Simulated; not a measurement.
## S_P (−1) in a 54-atom cell of BP (F-43m)

One charge state (−1) of a substitutional impurity in BP (F-43m), run in a cell of 54 host atoms with 1 P taken out and 1 S put in.

Program: an electronic-structure code. Level of theory: plane-wave PAW DFT, r2SCAN; relaxation and single points of a defect supercell at fixed charge in a uniform background. Results are calculated unless marked as measured.

## (1) The structure

The cell holds 54 atoms: 27 B, 26 P and 1 S. Its edges and angles: a = 9.623 Å, b = 9.623 Å, c = 9.623 Å, α = 60.0°, β = 60.0°, γ = 60.0°. It derives from BP (space group F-43m). Nearest the centre at fractional (0.250, 0.583, 0.583): S10 at 0.00 Å, B35 at 1.96 Å, B29 at 1.96 Å, B17 at 1.96 Å, B33 at 1.96 Å, P28 at 3.21 Å, P14 at 3.21 Å, P6 at 3.21 Å. The cell carries charge −1.

Structure file:

```xyz
54
Lattice="0.0000 6.8046 6.8046 6.8046 0.0000 6.8046 6.8046 6.8046 0.0000" Properties=species:S:1:pos:R:3 pbc="T T T"
B     0.0000    0.0000    0.0000
P     3.4023    3.4023    3.4023
B     2.2682    2.2682    0.0000
P     5.6705    5.6705    3.4023
B     4.5364    4.5364    0.0000
P     7.9386    7.9386    3.4023
B     2.2682    0.0000    2.2682
P     5.6705    3.4023    5.6705
B     4.5364    2.2682    2.2682
S     7.9386    5.6705    5.6705
B     6.8046    4.5364    2.2682
P    10.2068    7.9386    5.6705
B     4.5364    0.0000    4.5364
P     7.9386    3.4023    7.9386
B     6.8046    2.2682    4.5364
P    10.2068    5.6705    7.9386
B     9.0727    4.5364    4.5364
P    12.4750    7.9386    7.9386
B     0.0000    2.2682    2.2682
P     3.4023    5.6705    5.6705
B     2.2682    4.5364    2.2682
P     5.6705    7.9386    5.6705
B     4.5364    6.8046    2.2682
P     7.9386   10.2068    5.6705
B     2.2682    2.2682    4.5364
P     5.6705    5.6705    7.9386
B     4.5364    4.5364    4.5364
P     7.9386    7.9386    7.9386
B     6.8046    6.8046    4.5364
P    10.2068   10.2068    7.9386
B     4.5364    2.2682    6.8046
P     7.9386    5.6705   10.2068
B     6.8046    4.5364    6.8046
P    10.2068    7.9386   10.2068
B     9.0727    6.8046    6.8046
P    12.4750   10.2068   10.2068
B     0.0000    4.5364    4.5364
P     3.4023    7.9386    7.9386
B     2.2682    6.8046    4.5364
P     5.6705   10.2068    7.9386
B     4.5364    9.0727    4.5364
P     7.9386   12.4750    7.9386
B     2.2682    4.5364    6.8046
P     5.6705    7.9386   10.2068
B     4.5364    6.8046    6.8046
P     7.9386   10.2068   10.2068
B     6.8046    9.0727    6.8046
P    10.2068   12.4750   10.2068
B     4.5364    4.5364    9.0727
P     7.9386    7.9386   12.4750
B     6.8046    6.8046    9.0727
P    10.2068   10.2068   12.4750
B     9.0727    9.0727    9.0727
P    12.4750   12.4750   12.4750
```

Screening for the image-charge correction: ε∞ = 9.31, ε0 = 9.42, computed on the host (DFPT, PBEsol, on the r2SCAN cell), and a cell off the functional's own equilibrium shifts the ionic part.

The cell's shortest repeat is 9.6 Å.

The total moment is held at 2 μB.

## (2) Relaxation, r2SCAN

Random displacements of about 0.05 Å break the site symmetry at the start, so that the relaxation can reach a distorted minimum if there is one. Forces are taken on a 2×2×2 shifted mesh. The cell holds 1 electron more than the neutral one, with a uniform background that keeps it neutral on the whole. The moment is locked at 2 μB to get this spin state; other moments, where tried, are runs of their own.

Contents of qm1_M2.relax/input.yaml:

```yaml
crystal:
  lattice:
    - [0.0, 2.26818541, 2.26818541]
    - [2.26818541, 0.0, 2.26818541]
    - [2.26818541, 2.26818541, 0.0]
  atoms:
    - { symbol: B, position: [0.0, 0.0, 0.0] }
    - { symbol: P, position: [0.75, 0.75, 0.75] }
  supercell: [3, 3, 3]
  defects: [{ substitution: { at: 9, symbol: S } }]
total_charge: -1
basis:
  ecutwfc: 500
  xc_grid: 2
hamiltonian:
  xc: r2scan
  pseudopotentials: { kind: paw, paw: { folder: soft_1 } }
kpoints:
  mp_grid: { grid: [2, 2, 2], shift: [0.5, 0.5, 0.5] }
magnetization:
  spin_polarized: true
  initial_magnetization: 2
  spin_locking: { lock_magnetization: hard }
scf:
  occupations: { method: fixed }
  max_iter: 100
output:
  forces: true
  charged_corrections: { epsilon: 9.31, static_epsilon: 9.42 }
relax:
  f_tol: 0.02
  max_steps: 80
  random_displacement: { amplitude: 0.05, seed: 7746 }
checkpoint:
  write: "../qm1_M2.relax.run"
  compress: false
  write_wavefunctions: true
  write_every: 100000
```

Command:

```
$ dft run input.yaml --threads 4 --pin off --max-ram 7536MiB --backend cpu --events-out ev --progress --plain --runs-dir out
```

Numbers of over 12 decimals in the logs are rounded to 6 here.

Log:

```text
[... repeated set-up lines and file paths are left out, and long positions are rounded to six places ...]
Warning: This run holds its total moment fixed (magnetization.spin_locking.lock_magnetization: hard) and mixes its density by anderson or broyden (scf.mixing.algorithm, typed or taken by auto). [...]
Engine: dft, aarch64-unknown-linux-gnu
Pseudopotentials: kind: paw
Pseudopotential: B, paw, valence charge 3, recommended cutoff 500 eV (meta_gga), soft_1/B.paw
Pseudopotential: P, paw, valence charge 5, recommended cutoff 500 eV (meta_gga), soft_1/P.paw
Pseudopotential: S, paw, valence charge 6, recommended cutoff 500 eV (meta_gga), soft_1/S.paw
Functional definition: r2SCAN
  parameter k0 = 0.174
  parameter k1 = 0.065
  parameter a1 = 4.9479
  exchange = r2scan_x(k0 = k0, k1 = k1, a1 = a1)
  correlation = r2scan_c
Crystal: 54 atoms, lattice volume = 630.129 Å³
Basis set: ecut = 500 eV, 16049 PW (Γ), exchange–correlation on 144×144×144 points (8 copies of the dense FFT grid, shifted against one another)
Bands: 164, of which v1, the nominal top of the filled ones, is band 109 counted from 1 (108 counted from 0)
Symmetry: 1 space group operations
k-points: 4 of 8 (time reversal used)
Non-local potential: B, projectors of the file, l = 0: 2, l = 1: 2, l = 2: 1
Non-local potential: P, projectors of the file, l = 0: 2, l = 1: 2, l = 2: 1
Non-local potential: S, projectors of the file, l = 0: 2, l = 1: 2, l = 2: 1
PAW form: soft (Blöchl's): semilocal exchange-correlation on the pseudo side does not see the compensation charge
PAW frozen core: B, regenerated for the run's functional (the file was generated under x = pbe(κ = 0.804, μ = 0.219515), c = pbe(β = 0.066725))
PAW frozen core: P, regenerated for the run's functional (the file was generated under x = pbe(κ = 0.804, μ = 0.219515), c = pbe(β = 0.066725))
PAW frozen core: S, regenerated for the run's functional (the file was generated under x = pbe(κ = 0.804, μ = 0.219515), c = pbe(β = 0.066725))
PAW one-centre angular grid: B, 302 points (default); XC on 223 of its mesh's 2233 points in the sphere
PAW one-centre angular grid: P, 302 points (default); XC on 160 Gauss nodes
PAW one-centre angular grid: S, 302 points (default); XC on 160 Gauss nodes
Initial density: superposition of atomic densities (chi_scale 0.1, normalization cell, long waves kept (reshape's long-wave potential 0.16 eV rms))
Starting moments: Σ|m| = 2 μB on 54 of 54 sites
Initial wavefunctions: pseudopotential atomic-orbital guess
Functional: x = r2scan, c = r2scan; τ floored in thin density (d = 2e-4 eV/Å³)
SCF iter   1: F=—  HF=-24893.733565 eV  |F-HF|=—  |Δ(HF+E_count)|=         —  Δρ=4.32e-2 (↑4.22e-2 ↓4.32e-2)  dr2=5.53e1  dr2_τ=1.44e0  dr2_m=4.43e-3  M=2.000 μB ∫|m|=2.000 μB  β_m=1.20  ethr=3.10e-3  ⟨swp⟩=5.8  Hψ=4690  notcnv=0  defer=410
preconditioner: auto → Resta (q_TF=auto, 2.286 Å⁻¹)  ε∞=4.5  [insulator: Δε(μ)=0.044 eV  Ē_g=11.656 eV  n_scr=136 (ndim 8)  ℏωp=21.8 eV  f_vac=0.000  ε∞_Penn≈4.5]
spin=Collinear: Resta preconditioning applied to the charge; magnetization (m = ρ↑ − ρ↓) channel mixes plain (no charge-response kernel on spin).
SCF iter   2: F=—  HF=-24886.293098 eV  |F-HF|=—  |Δ(HF+E_count)|=    7.44e0  Δρ=2.95e-2 (↑2.92e-2 ↓2.95e-2)  dr2=2.38e1  dr2_τ=4.78e-2  dr2_m=1.62e-3  M=2.000 μB ∫|m|=2.003 μB  β_m=1.20  ethr=3.10e-3  ⟨swp⟩=3.0  Hψ=2186  notcnv=0  defer=411  κ⁻¹=1.0e0(r=1)
SCF iter   3: F=—  HF=-24882.574360 eV  |F-HF|=—  |Δ(HF+E_count)|=    3.72e0  Δρ=1.09e-2 (↑1.09e-2 ↓1.08e-2)  dr2=2.72e0  dr2_τ=1.08e-2  dr2_m=1.28e-3  M=2.000 μB ∫|m|=2.020 μB  β_m=1.20  ethr=3.10e-3  ⟨swp⟩=5.8  Hψ=1999  notcnv=0  defer=413  κ⁻¹=5.6e-2(r=2)
SCF iter   4: F=—  HF=-24882.463144 eV  |F-HF|=—  |Δ(HF+E_count)|=   1.11e-1  Δρ=5.67e-3 (↑5.63e-3 ↓5.67e-3)  dr2=8.88e-1  dr2_τ=2.72e-3  dr2_m=1.01e-4  M=2.000 μB ∫|m|=2.023 μB  β_m=1.20  ethr=1.25e-3  ⟨swp⟩=2.9  Hψ=1931  notcnv=0  defer=421  κ⁻¹=7.6e-3(r=3)
SCF iter   5: F=—  HF=-24882.427233 eV  |F-HF|=—  |Δ(HF+E_count)|=   3.59e-2  Δρ=1.26e-3 (↑1.26e-3 ↓1.16e-3)  dr2=7.81e-2  dr2_τ=9.30e-4  dr2_m=6.55e-4  M=2.000 μB ∫|m|=2.021 μB  β_m=1.20  ethr=4.07e-4  ⟨swp⟩=3.9  Hψ=1855  notcnv=0  defer=424  κ⁻¹=2.0e-4(r=4)
SCF iter   6: F=—  HF=-24882.419824 eV  |F-HF|=—  |Δ(HF+E_count)|=   7.41e-3  Δρ=9.00e-4 (↑9.00e-4 ↓8.92e-4)  dr2=1.91e-2  dr2_τ=1.80e-4  dr2_m=2.14e-5  M=2.000 μB ∫|m|=2.020 μB  β_m=1.20  ethr=3.58e-5  ⟨swp⟩=4.0  Hψ=1761  notcnv=0  defer=424  κ⁻¹=2.0e-4(r=5)
SCF iter   7: F=—  HF=-24882.423784 eV  |F-HF|=—  |Δ(HF+E_count)|=   3.96e-3  Δρ=3.47e-4 (↑3.47e-4 ↓3.35e-4)  dr2=1.55e-3  dr2_τ=4.44e-5  dr2_m=2.65e-5  M=2.000 μB ∫|m|=2.018 μB  β_m=1.20  ethr=8.74e-6  ⟨swp⟩=4.2  Hψ=1799  notcnv=0  defer=424  κ⁻¹=2.3e-5(r=6)
SCF iter   8: F=—  HF=-24882.424206 eV  |F-HF|=—  |Δ(HF+E_count)|=   4.22e-4  Δρ=2.50e-4 (↑2.50e-4 ↓2.47e-4)  dr2=7.79e-4  dr2_τ=1.69e-5  dr2_m=2.47e-6  M=2.000 μB ∫|m|=2.019 μB  β_m=1.20  ethr=7.10e-7  ⟨swp⟩=2.2  Hψ=2160  notcnv=0  defer=424  κ⁻¹=6.9e-6(r=7)
SCF iter   9: F=—  HF=-24882.424708 eV  |F-HF|=—  |Δ(HF+E_count)|=   5.02e-4  Δρ=4.17e-5 (↑4.05e-5 ↓4.17e-5)  dr2=2.34e-5  dr2_τ=4.82e-7  dr2_m=2.11e-6  M=2.000 μB ∫|m|=2.019 μB  β_m=1.20  ethr=3.57e-7  ⟨swp⟩=2.0  Hψ=1802  notcnv=0  defer=424  κ⁻¹=7.0e-7(r=8)
SCF iter  10: F=—  HF=-24882.424727 eV  |F-HF|=—  |Δ(HF+E_count)|=   1.99e-5  Δρ=1.40e-5 (↑1.40e-5 ↓1.33e-5)  dr2=3.11e-6  dr2_τ=2.06e-7  dr2_m=1.34e-7  M=2.000 μB ∫|m|=2.019 μB  β_m=1.20  ethr=4.59e-9  ⟨swp⟩=5.4  Hψ=3873  notcnv=0  κ⁻¹=2.4e-7(r=8)
SCF iter  11: F=-24882.424724 eV  HF=-24882.424726 eV  |F-HF|=1.35e-6  |Δ(HF+E_count)|=   1.93e-6  Δρ=7.00e-6 (↑6.92e-6 ↓7.00e-6)  dr2=7.53e-7  dr2_τ=6.90e-8  dr2_m=1.62e-8  M=2.000 μB ∫|m|=2.019 μB  ethr=1.43e-9  ⟨swp⟩=4.2  Hψ=3183  notcnv=0
SCF 1 converged in 11 iterations: F = -24882.424724 eV  dr2 = 7.53e-7
  greatest PAW one-centre occupation: 0.862 electrons in one spin orbital (limit 2), on the S atom at site 9 (counted from 0), in its partial waves of l = 0
relax step   1: F+E_penalty+E_count = -24882.42472421 eV  Δ(F+E_penalty+E_count) = +0.000e0 eV  max|allowed force component| = 1.630e0 eV/Å  Δτ_max = 0.0000 Å  (11 SCF iters, dr2 threshold 1.00e-5 eV, accepted)
[... the SCF cycles and remarks between the steps are left out from here to the last step ...]
relax step   2: F+E_penalty+E_count = -24883.55219485 eV  Δ(F+E_penalty+E_count) = -1.127e0 eV  max|allowed force component| = 7.995e-1 eV/Å  Δτ_max = 0.0656 Å  (6 SCF iters, dr2 threshold 1.00e-4 eV, accepted)
[...]
SCF iter   4: F=—  HF=-24883.900340 eV  |F-HF|=—  |Δ(HF+E_count)|=   4.20e-6  Δρ=3.92e-5 (↑3.92e-5 ↓3.69e-5)  dr2=3.01e-5  dr2_τ=1.22e-7  dr2_m=7.44e-7  M=2.000 μB ∫|m|=2.044 μB  β_m=1.20  ethr=4.65e-8  ⟨swp⟩=2.5  Hψ=1807  notcnv=0  defer=382  κ⁻¹=1.2e-2(r=3)
SCF iter   5: F=—  HF=-24883.900148 eV  |F-HF|=—  |Δ(HF+E_count)|=   1.93e-4  Δρ=1.92e-5 (↑1.91e-5 ↓1.92e-5)  dr2=5.50e-6  dr2_τ=3.82e-8  dr2_m=3.31e-7  M=2.000 μB ∫|m|=2.044 μB  β_m=1.20  ethr=1.38e-8  ⟨swp⟩=2.5  Hψ=1819  notcnv=0  defer=381  κ⁻¹=4.7e-3(r=4)
SCF iter   6: F=—  HF=-24883.900149 eV  |F-HF|=—  |Δ(HF+E_count)|=   1.77e-6  Δρ=6.36e-6 (↑6.36e-6 ↓5.66e-6)  dr2=6.43e-7  dr2_τ=9.12e-9  dr2_m=6.68e-8  M=2.000 μB ∫|m|=2.044 μB  β_m=1.20  ethr=2.53e-9  ⟨swp⟩=2.5  Hψ=1817  notcnv=0  defer=381  κ⁻¹=1.1e-3(r=5)
SCF iter   7: F=—  HF=-24883.900150 eV  |F-HF|=—  |Δ(HF+E_count)|=   3.83e-7  Δρ=3.44e-6 (↑3.44e-6 ↓3.20e-6)  dr2=2.64e-7  dr2_τ=9.47e-10  dr2_m=2.53e-9  M=2.000 μB ∫|m|=2.044 μB  β_m=1.20  ethr=2.95e-10  ⟨swp⟩=2.6  Hψ=1824  notcnv=0  defer=381  κ⁻¹=9.6e-5(r=6)
SCF iter   8: F=—  HF=-24883.900150 eV  |F-HF|=—  |Δ(HF+E_count)|=   7.09e-8  Δρ=1.42e-6 (↑1.24e-6 ↓1.42e-6)  dr2=3.15e-8  dr2_τ=2.45e-10  dr2_m=1.77e-9  M=2.000 μB ∫|m|=2.044 μB  β_m=1.20  ethr=4.59e-11  ⟨swp⟩=3.1  Hψ=4578  notcnv=0  κ⁻¹=1.8e-5(r=7)
SCF iter   9: F=-24883.900150 eV  HF=-24883.900150 eV  |F-HF|=1.42e-9  |Δ(HF+E_count)|=   2.25e-8  Δρ=6.18e-7 (↑5.56e-7 ↓6.18e-7)  dr2=7.97e-9  dr2_τ=5.09e-11  dr2_m=1.47e-10  M=2.000 μB ∫|m|=2.044 μB  ethr=1.45e-11  ⟨swp⟩=4.4  Hψ=3439  notcnv=0
SCF 12 converged in 9 iterations: F = -24883.900150 eV  dr2 = 7.97e-9
relax step  12: F+E_penalty+E_count = -24883.90014981 eV  Δ(F+E_penalty+E_count) = -2.867e-4 eV  max|allowed force component| = 4.039e-3 eV/Å  Δτ_max = 0.0068 Å  (9 SCF iters, accepted)
NSCF: frozen V_eff on 4 k-points
the band table was solved once a step of the walk had ended and its energy, with any forces and stress, was formed, with the checks that follow a solve (7923 applications of the Hamiltonian). They found nothing against the state; [...]
iter 1 solved again at ethr=3.66e-12 eV; its pass at ethr=3.10e-3 eV (dr2=7.99e-9 eV) is discarded
SCF iter   1: F=—  HF=-24883.900150 eV  |F-HF|=—  |Δ(HF+E_count)|=         —  Δρ=6.19e-7 (↑5.56e-7 ↓6.19e-7)  dr2=7.98e-9  dr2_τ=5.10e-11  dr2_m=1.49e-10  M=2.000 μB ∫|m|=2.044 μB  β_m=1.20  ethr=3.66e-12  ⟨swp⟩=1.0  Hψ=3656  notcnv=0
SCF iter   2: F=-24883.900150 eV  HF=-24883.900150 eV  |F-HF|=1.32e-9  |Δ(HF+E_count)|=   1.45e-9  Δρ=4.40e-7 (↑4.22e-7 ↓4.40e-7)  dr2=4.33e-9  dr2_τ=2.47e-11  dr2_m=1.31e-11  M=2.000 μB ∫|m|=2.044 μB  ethr=3.66e-12  ⟨swp⟩=2.5  Hψ=2224  notcnv=0
SCF 13 converged in 2 iterations: F = -24883.900150 eV  dr2 = 4.33e-9
NSCF: frozen V_eff on 4 k-points
the band table was solved once a step of the walk had ended and its energy, with any forces and stress, was formed, with the checks that follow a solve (4907 applications of the Hamiltonian). They found nothing against the state; [...]
SCF converged after 2 iterations
Stability not checked: this state was not tested for a lower state beside it, because the mixer in use, unlike msr1, does not test its closes by its own steps (another_mixer; see scf.mixing.algorithm and scf.lower_state_search)
Magnetization: 2.0000 μB (110.0000 up, 108.0000 down)
Absolute magnetization: 2.0469 μB (∫|ρ↑−ρ↓|, with the PAW one-centre terms)
Spin contamination: 0.0056 ħ² per cell (⟨S²⟩ above its minimum at these occupations)
Per-site moments (μB) at R_I (Å): [(0.00663425, 0.808926), (0.00546143, 0.810348), (0.00883344, 0.808571), [... 51 left out ...]
Free energy (F): -24883.900150 eV
Harris-Foulkes:  -24883.900150 eV  (|F-HF|=1.32e-9)
Internal energy: -24883.900150 eV  (E = F + TS)
E sigma→0 (E₀):  -24883.900150 eV
Fermi energy:    10.982551 (↑ 11.049637, ↓ 8.924535) eV
--- Per-component energies (eV) ---
  E_band       = 515.146015
  E_kinetic    = 3314.335571
  E_local      = -1685.693409  (includes V_loc(G=0)·N_el)
  E_nonlocal   = 1055.312713
  E_hartree    = 478.511803
  E_xc         = -2767.385874
  E_vxc        = -2982.474389  (∫ρ·V_xc dr)
  E_paw        = -17483.556490  (= ΣΔE_a)
  E_vpaw       = -279.208889  (= ΣTr[D̂ρ^β])
  E_aug_tail   = 0.000008  (compensation charges beyond the density's cutoff)
  E_vtau       = 135.850846  (kinetic-family band-sum trace: ∫τ·v_τ [+ j·A + Jᵃ·Aᵃ] dr)
  E_ewald      = -7792.454867
  E_core_change = -2.969605  (= ΣΔE_core)
  E_smearing   = -0.000000  (= −TS)
  E_closure    = 0.000000  (closes the sum)
  E_deformation_potential = -16.227872  (in the stress; not in F)
  Σ components = -24883.900150   (vs F -24883.900150, Δ=0.00e0)
--- Forces (eV/Å), atoms counted from 1 ---
  atom   1  B      0.00164262     0.00143608     0.00132700
  atom   2  P      0.00017524    -0.00100697    -0.00078053
  [... 5 atoms left out ...]
  atom   8  P     -0.00089073    -0.00284362    -0.00064869
  [... 1 atom left out ...]
  atom  10  S      0.00026851     0.00297908     0.00387623
  [... 3 atoms left out ...]
  atom  14  P      0.00028482     0.00011037    -0.00071709
  [... 1 atom left out ...]
  atom  16  P     -0.00136147    -0.00019763     0.00042530
  atom  17  B      0.00116216     0.00376714     0.00365828
  [... 4 atoms left out ...]
  atom  22  P     -0.00092524    -0.00186896     0.00229897
  [... 3 atoms left out ...]
  atom  26  P     -0.00029414     0.00205641    -0.00184537
  [... 2 atoms left out ...]
  atom  29  B      0.00183181     0.00285720    -0.00121324
  [... 3 atoms left out ...]
  atom  33  B      0.00216672    -0.00133976     0.00292986
  [... 1 atom left out ...]
  atom  35  B     -0.00168495    -0.00209256    -0.00161818
  [... 19 atoms left out ...]
  max |Σ_I F_I| component: 5.97e-3 eV/Å
--- Charged-cell corrections in eV (Makov–Payne, q = -1.000 e, ε = 9.420) ---
  F (periodic)     = -24883.900150  (uncorrected; the corrections below are reported, never added to it)
  E_corr1          = +0.257494  (monopole, q²α_M/2εL)
  F Makov-Payne    = -24883.642656  (F + E_corr1; no measured alignment; for a localised charge, not one spread in a band: unchecked)
  no potential alignment in this run, which stands beside a crystal: run the host's input off dft write-host-input, and read the two finished runs by dft place-levels (neither reads a slab, a wire or a sheet, whose cell leaves a vacuum)
--- Band table (eV; the first three rows and the last of 8) ---
  k-point 0 ↑: bands = ["-7.4641", "-6.5587", "-5.8015", "-5.2943", [... 156 left out ...] "15.6922", "15.6923", "16.4866", "16.6974"]
  k-point 1 ↑: bands = ["-7.3663", "-6.4854", "-6.1286", "-5.7978", [... 156 left out ...] "15.6164", "15.6577", "15.7770", "15.8038"]
  [... further k-points left out ...]
--- Relaxed structure (12 steps of the walk, 10 accepted, 0 SCFs on fresh bases) ---
  F+E_penalty+E_count = -24883.90014981 eV   max|allowed force component| = 4.039e-3 eV/Å
  atoms:
    - { symbol: B, position: [-0.000119, -0.001123, 0.001166] }
    - { symbol: P, position: [0.250033, 0.248309, 0.250608] }
    [... 5 atoms left out ...]
    - { symbol: P, position: [0.249315, 0.581339, 0.250782] }
    [... 1 atom left out ...]
    - { symbol: S, position: [0.244528, 0.576667, 0.578982] }
    [... 3 atoms left out ...]
    - { symbol: P, position: [0.249488, 0.914985, 0.252255] }
    [... 1 atom left out ...]
    - { symbol: P, position: [0.250843, 0.916030, 0.585214] }
    - { symbol: B, position: [-0.003155, 0.664715, 0.667006] }
    [... 4 atoms left out ...]
    - { symbol: P, position: [0.582949, 0.249960, 0.583820] }
    [... 3 atoms left out ...]
    - { symbol: P, position: [0.582948, 0.581527, 0.252254] }
    [... 2 atoms left out ...]
    - { symbol: B, position: [0.332648, 0.329023, 0.666961] }
    [... 3 atoms left out ...]
    - { symbol: B, position: [0.332647, 0.664663, 0.331327] }
    [... 1 atom left out ...]
    - { symbol: B, position: [0.343005, 0.675083, 0.677404] }
    [... 19 atoms left out ...]
```

It took 15 min on 4 threads of Arm Neoverse V1, shared host; peak memory 3.6 GiB.

Step by step:

```
step  energy less that of the first step (eV)  largest force component (eV/Å)
   1                                   0.0000                          1.6302
   2                                  -1.1275                          0.7995
   3                                  -1.0162                          0.9542
   4                                  -1.4478                          0.2812
   5                                  -1.4642                          0.0431
   6                                  -1.4657                          0.0432
   7                                  -1.4675                          0.1266
   8                                  -1.4713                          0.1386
   9                                  -1.4744                          0.0484
  10                                  -1.4751                          0.0424
  11                                  -1.4748                          0.0363
  12                                  -1.4754                          0.0040
```

Relaxation steps 3, 11 were tried and not accepted.

The atoms that moved most (Å, from the sites as typed, ahead of the random displacement, the mean shift of all atoms taken out):

```
atom      dx      dy      dz  length
 B35   0.132   0.132   0.132   0.228
 S10  -0.073  -0.074  -0.074   0.128
 B17  -0.009  -0.026  -0.026   0.038
 B29  -0.026  -0.010  -0.025   0.037
 B33  -0.026  -0.025  -0.010   0.037
 P12   0.010   0.010   0.011   0.018
 P16   0.010   0.012   0.010   0.018
 P28   0.011   0.010   0.010   0.018
```

The largest force component ends at 0.0040 eV/Å, within the tolerance of 0.02 eV/Å. The energy fell by 1.48 eV, counted from the randomly displaced start.

Neighbours of S10 at the end:

```
atom  distance (Å)
 B29         1.948
 B33         1.948
 B17         1.948
 B35         2.320
  P4         3.113
  P8         3.113
 P46         3.114
 P48         3.202
 P52         3.202
  P6         3.202
 P14         3.203
 P22         3.203
 P26         3.203
```

(Continued in part 2 of 2.)

[Logs are printed without paths, hosts, clocks, repeated set-up lines and the standing remarks that a program may print on its own settings, such as how far it seeks lower states.]

[Hosts, paths, dates, database ids (printed as entryN), source tags and the programs' standing remarks are cut or masked in the printed files.]

[A defect's name tells the site on which it was built; relaxed atoms can leave that site.]

[For some hosts the program warned that the k-mesh of the response run may be too coarse for force constants and the static dielectric constant; such warnings are not shown here.]
